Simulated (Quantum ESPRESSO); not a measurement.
# Bands by layer and vacuum level of the (110) face of bcc Na (6-atom slab), part 5 of 9

How far below the vacuum do the levels of the (110) face of bcc Na (6-atom slab) lie, and where along the normal do they sit?

Quantum ESPRESSO 7.5; DFT, PBEsol, plane waves, ultrasoft GBRV pseudopotentials, scalar-relativistic.

So far, work function, upper face (eV): step 5 (planar potential and vacuum level) 2.80.

## (8) Before relaxation: self-consistent run

The unrelaxed cell shows how much of the result comes from relaxation.

Contents of scf.in:

```
&control
  calculation = 'scf'
  prefix = 'pes'
  outdir = './tmp'
  pseudo_dir = './pp'
  tprnfor = .true.
/
&system
  ibrav = 0
  nat = 6
  ntyp = 1
  ecutwfc = 40.0
  ecutrho = 200.0
  occupations = 'smearing'
  nbnd = 41
  smearing = 'fd'
  degauss = 0.00367
/
&electrons
  conv_thr = 3.6e-08
  mixing_beta = 0.3
  electron_maxstep = 120
  mixing_mode = 'local-TF'
/
ATOMIC_SPECIES
Na 22.9898 na_pbesol_v1.5.uspp.F.UPF
CELL_PARAMETERS angstrom
 3.708320779 0.000000000 0.000000000
 -4.944427705 3.496238359 0.000000000
 0.000000000 0.000000000 28.139156185
ATOMIC_POSITIONS crystal
Na 1.000000000 1.000000000 0.769005156
Na 1.000000000 0.500000000 0.661403093
Na 1.000000000 1.000000000 0.553801031
Na 1.000000000 0.500000000 0.446198969
Na 1.000000000 1.000000000 0.338596907
Na 1.000000000 0.500000000 0.230994844
K_POINTS automatic
18 18 1 0 0 0
```

Command:

```sh
OMP_NUM_THREADS=1 mpirun -n 4 pw.x -nk 4 -in scf.in > scf.out
```

What it wrote:

```text
[banner, memory and clock lines left out]
Program PWSCF v.7.5 starts

          URL

     Message from routine setup:
     using ibrav=0 with symmetry is DISCOURAGED, use correct ibrav instead

     G-vector sticks info

     bravais-lattice index     =            0
     lattice parameter (alat)  =       7.0077  a.u.
     unit-cell volume          =    2461.9884 (a.u.)^3
     number of atoms/cell      =            6
     number of atomic types    =            1
     number of electrons       =        54.00
     number of Kohn-Sham states=           41
     kinetic-energy cutoff     =      40.0000  Ry
     charge density cutoff     =     200.0000  Ry
     scf convergence threshold =      3.6E-08
     mixing beta               =       0.3000
     number of iterations used =            8  local-TF  mixing
     Exchange-correlation= SLA  PW   PSX  PSC
                           (   1   4  10   8   0   0   0)

     celldm(1)=   7.007711  celldm(2)=   0.000000  celldm(3)=   0.000000
     celldm(4)=   0.000000  celldm(5)=   0.000000  celldm(6)=   0.000000

     crystal axes: (cart. coord. in units of alat)
               a(1) = (   1.000000   0.000000   0.000000 )
               a(2) = (  -1.333333   0.942809   0.000000 )
               a(3) = (   0.000000   0.000000   7.588113 )

     reciprocal axes: (cart. coord. in units 2 pi/alat)
               b(1) = (  1.000000  1.414214 -0.000000 )
               b(2) = (  0.000000  1.060660  0.000000 )
               b(3) = (  0.000000 -0.000000  0.131785 )

     PseudoPot. # 1 for Na read from file:
     ./pp/na_pbesol_v1.5.uspp.F.UPF
     Pseudo is Ultrasoft, Zval =  9.0
     Generated by new atomic code, or converted to UPF format
     Using radial grid of  819 points,  5 beta functions with:
                l(1) =   0
                l(2) =   0
                l(3) =   1
                l(4) =   1
                l(5) =   2
     Q(r) pseudized with  8 coefficients,  rinner =    1.250   1.250   1.250
                                                       1.250   1.250

     atomic species   valence    mass     pseudopotential
     Na                9.00    22.98980     Na( 1.00)

      4 Sym. Ops., with inversion, found ( 2 have fractional translation)

   Cartesian axes

     site n.     atom                  positions (alat units)
         1        Na     tau(   1) = (  -0.3333333   0.9428090   5.8352978  )
         2        Na     tau(   2) = (   0.3333333   0.4714045   5.0188012  )
         3        Na     tau(   3) = (  -0.3333333   0.9428090   4.2023047  )
         4        Na     tau(   4) = (   0.3333333   0.4714045   3.3858081  )
         5        Na     tau(   5) = (  -0.3333333   0.9428090   2.5693115  )
         6        Na     tau(   6) = (   0.3333333   0.4714045   1.7528149  )

     number of k points=   164  Fermi-Dirac smearing, width (Ry)=  0.0037

     Number of k-points >= 100: set verbosity='high' to print them.

     Dense  grid:   117637 G-vectors     FFT dimensions: (  32,  54, 240)

     Smooth grid:    83929 G-vectors     FFT dimensions: (  30,  48, 216)

     Initial potential from superposition of free atoms

     starting charge      53.9614, renormalised to      54.0000

     negative rho (up, down):  3.301E-04 0.000E+00
     Starting wfcs are   30 randomized atomic wfcs +   11 random wfcs

     per-process dynamical memory:   371.8 Mb

     Self-consistent Calculation

     iteration #  1     ecut=    40.00 Ry     beta= 0.30
     Davidson diagonalization with overlap
     ethr =  1.00E-02,  avg # of iterations =  7.5

     Threshold (ethr) on eigenvalues was too large:
     Diagonalizing with lowered threshold

     Davidson diagonalization with overlap
     ethr =  2.98E-04,  avg # of iterations =  4.4

     negative rho (up, down):  6.272E-06 0.000E+00

     total energy              =    -570.96773061 Ry
     estimated scf accuracy    <       0.16154664 Ry

     iteration #  2     ecut=    40.00 Ry     beta= 0.30
     Davidson diagonalization with overlap
     ethr =  2.99E-04,  avg # of iterations =  1.1

     total energy              =    -570.94972904 Ry
     estimated scf accuracy    <       0.11503580 Ry

     iteration #  3     ecut=    40.00 Ry     beta= 0.30
     Davidson diagonalization with overlap
     ethr =  2.13E-04,  avg # of iterations =  5.5

     total energy              =    -570.95745331 Ry
     estimated scf accuracy    <       0.00425185 Ry

     iteration #  4     ecut=    40.00 Ry     beta= 0.30
     Davidson diagonalization with overlap
     ethr =  7.87E-06,  avg # of iterations =  7.7

     total energy              =    -570.95831439 Ry
     estimated scf accuracy    <       0.01571726 Ry

     iteration #  5     ecut=    40.00 Ry     beta= 0.30
     Davidson diagonalization with overlap
     ethr =  7.87E-06,  avg # of iterations =  1.6

     total energy              =    -570.95771126 Ry
     estimated scf accuracy    <       0.01124147 Ry

     iteration #  6     ecut=    40.00 Ry     beta= 0.30
     Davidson diagonalization with overlap
     ethr =  7.87E-06,  avg # of iterations =  3.8

     total energy              =    -570.95735174 Ry
     estimated scf accuracy    <       0.00515066 Ry

     iteration #  7     ecut=    40.00 Ry     beta= 0.30
     Davidson diagonalization with overlap
     ethr =  7.87E-06,  avg # of iterations =  4.1

     total energy              =    -570.95736166 Ry
     estimated scf accuracy    <       0.00134625 Ry

     iteration #  8     ecut=    40.00 Ry     beta= 0.30
     Davidson diagonalization with overlap
     ethr =  2.49E-06,  avg # of iterations =  5.8

     total energy              =    -570.95744837 Ry
     estimated scf accuracy    <       0.00003935 Ry

     iteration #  9     ecut=    40.00 Ry     beta= 0.30
     Davidson diagonalization with overlap
     ethr =  7.29E-08,  avg # of iterations =  2.0

     total energy              =    -570.95747267 Ry
     estimated scf accuracy    <       0.00000732 Ry

     iteration # 10     ecut=    40.00 Ry     beta= 0.30
     Davidson diagonalization with overlap
     ethr =  1.36E-08,  avg # of iterations =  4.1

     total energy              =    -570.95747309 Ry
     estimated scf accuracy    <       0.00000788 Ry

     iteration # 11     ecut=    40.00 Ry     beta= 0.30
     Davidson diagonalization with overlap
     ethr =  1.36E-08,  avg # of iterations =  1.8

     total energy              =    -570.95747377 Ry
     estimated scf accuracy    <       0.00000039 Ry

     iteration # 12     ecut=    40.00 Ry     beta= 0.30
     Davidson diagonalization with overlap
     ethr =  7.24E-10,  avg # of iterations =  2.6

     total energy              =    -570.95747380 Ry
     estimated scf accuracy    <       0.00000011 Ry

     iteration # 13     ecut=    40.00 Ry     beta= 0.30
     Davidson diagonalization with overlap
     ethr =  2.07E-10,  avg # of iterations =  2.0

     total energy              =    -570.95747385 Ry
     estimated scf accuracy    <       0.00000004 Ry

     iteration # 14     ecut=    40.00 Ry     beta= 0.30
     Davidson diagonalization with overlap
     ethr =  8.08E-11,  avg # of iterations =  1.5

     End of self-consistent calculation

     Number of k-points >= 100: set verbosity='high' to print the bands.

     the Fermi energy is    -0.0678 ev

!    total energy              =    -570.95747388 Ry
     estimated scf accuracy    <          2.8E-09 Ry
     smearing contrib. (-TS)   =      -0.00201525 Ry
     internal energy E=F+TS    =    -570.95545862 Ry

     The total energy is F=E-TS. E is the sum of the following terms:
     one-electron contribution =   -1459.03917888 Ry
     hartree contribution      =     727.86906675 Ry
     xc contribution           =     -84.27911452 Ry
     ewald contribution        =     244.49376802 Ry

     convergence has been achieved in  14 iterations

     Forces acting on atoms (cartesian axes, Ry/au):

     atom    1 type  1   force =     0.00000000    0.00000000   -0.00251585
     atom    2 type  1   force =     0.00000000    0.00000000    0.00056004
     atom    3 type  1   force =     0.00000000    0.00000000    0.00004508
     atom    4 type  1   force =     0.00000000    0.00000000   -0.00004508
     atom    5 type  1   force =     0.00000000    0.00000000   -0.00056004
     atom    6 type  1   force =     0.00000000    0.00000000    0.00251585

     Total force =     0.003646     Total SCF correction =     0.000119

     XML data file, charge density, pseudopotentials, collected wavefunctions

                                        0.00s GPU  (    2952 calls)
```

The job ended after 10 min (4 MPI ranks of Arm Neoverse V1, shared host).

This step gave:

| Quantity | Value |
| --- | --- |
| free energy | -7768.2722 eV |
| Fermi energy | -0.06784 eV |

## (9) Before relaxation: planar potential

pp.x writes the bare plus Hartree potential and average.x takes its planar mean, whose flat part in the vacuum is the vacuum level.

Contents of pp.in:

```
&inputpp
  prefix = 'pes'
  outdir = './tmp'
  filplot = 'v.dat'
  plot_num = 11
/
```

Contents of average.in:

```
1
v.dat
1.0
400
3
3.779
```

Command:

```sh
OMP_NUM_THREADS=1 pp.x -in pp.in > pp.out
OMP_NUM_THREADS=1 average.x < average.in > average.out
```

What it wrote:

```text
[banner, memory and clock lines left out]
Program POST-PROC v.7.5 starts

          URL

     ./tmp/pes.save/

     IMPORTANT: XC functional enforced from input :
     Exchange-correlation= PBESOL
                           (   1   4  10   8   0   0   0)
     Any further DFT definition will be discarded
     Please, verify this is what you really want

     G-vector sticks info

     Calling punch_plot, plot_num =  11
     Writing data to file  v.dat
     Message from routine chdens:
     namelist plot not found or invalid, exiting
```

Run time: 2 s. Hardware: 1 MPI rank.

This step gave:

```yaml
work_function_upper_face: 2.825 eV
work_function_lower_face: 2.825 eV
```

The planar mean, electrostatic potential oscillates, so the rows of the table below give means over windows of 3.02 Å about each position, cut where the curve ends. Its maxima inside the range that stand out by 2 % of the span (Å: eV): 6.5: 23.2, 7.9: 1.95, 9.5: 23.3, 11.0: 1.95, 12.5: 23.3, 14.1: 1.95, 15.6: 23.3, 17.1: 1.95, 18.6: 23.3, 20.2: 1.95, 21.7: 23.2. Its minima: 5.7: 0.236, 7.3: 0.688, 8.7: 0.589, 10.3: 0.661, 11.7: 0.621, 13.4: 0.644, 14.8: 0.644, 16.4: 0.621, 17.8: 0.661, 19.4: 0.589, 20.8: 0.688, 22.4: 0.236.

From the Fermi level. Table of planar mean, electrostatic potential by z; means over each step:

| z (Å) | planar mean, electrostatic potential (eV) |
| --- | --- |
| 1.51 | 2.82 |
| 4.53 | 2.32 |
| 7.55 | 7.09 |
| 10.57 | 7.14 |
| 13.59 | 7.14 |
| 16.61 | 7.14 |
| 19.63 | 7.13 |
| 22.65 | 7.16 |
| 25.67 | 2.80 |

(Continued in part 6 of 9.)

[Logs are printed without paths, hosts, clocks, repeated set-up lines and the standing remarks that a program may print on its own settings, such as how far it seeks lower states.]

[Hosts, paths, dates, database ids (printed as entryN), source tags and the programs' standing remarks are cut or masked in the printed files.]

[Maps of the electrostatic potential energy from the unnamed code leave out the sawtooth potential of an applied field or a dipole correction, so their vacuum need not be flat; work functions include it.]
